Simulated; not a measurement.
# Calculated records

```json
{"subject": "A low-energy model for NaNiO2 (C2/m): bands, U and J", "lattice_ang": [[-2.0324, -0.0101, -2.2397], [-0.0101, -2.0324, -2.2397], [-2.3613, -2.3613, 4.4829]], "atoms": [["Na", 0.5, 0.5, 0.5], ["Ni", 0.0, 0.0, 0.0], ["O", 0.278, 0.278, 0.795], ["O", 0.722, 0.722, 0.205]], "method": "DFT, LDA, plane waves, PAW (and 1 further level or step)", "program": "unnamed code", "settings_of_one_run": "cutoff 420 eV, 8×8×4 k-mesh, smearing width 0.08 eV, default PAW, coordination {\"Ni\": \"octahedral\"}, magnetic state non-magnetic by constraint", "cost": "2 runs, 5.5 min in all on 8 threads of Arm Neoverse V2, shared host (the runs of this entry)", "notes": "This run has no spin polarisation although its electron count is odd. The cell and positions come from the Crystallography Open Database and are kept as given unless a step says otherwise. The bands cross the Fermi level under this constraint, which need not be the crystal’s state: magnetic order, correlation or a lattice distortion may open a gap.", "results": {"ni_eg": "U 2.06 eV, U′ 1.30 eV, J 0.31 eV, bare V 14.3 eV", "method": "constrained RPA on non-magnetic LDA, 8×8×4 mesh, static; search for lower states off"}}
```

[Paths, hosts, dates, memory and timing lines, banners, echoed tables and standing remarks are left out of the program output.]

[Logs are printed without paths, hosts, clocks, repeated set-up lines and the standing remarks that a program may print on its own settings, such as how far it seeks lower states.]

[Runs of the session that timed out or met a known fault of the program may be left out.]

[Hosts, paths, dates, database ids (printed as entryN), source tags and the programs' standing remarks are cut or masked in the printed files.]
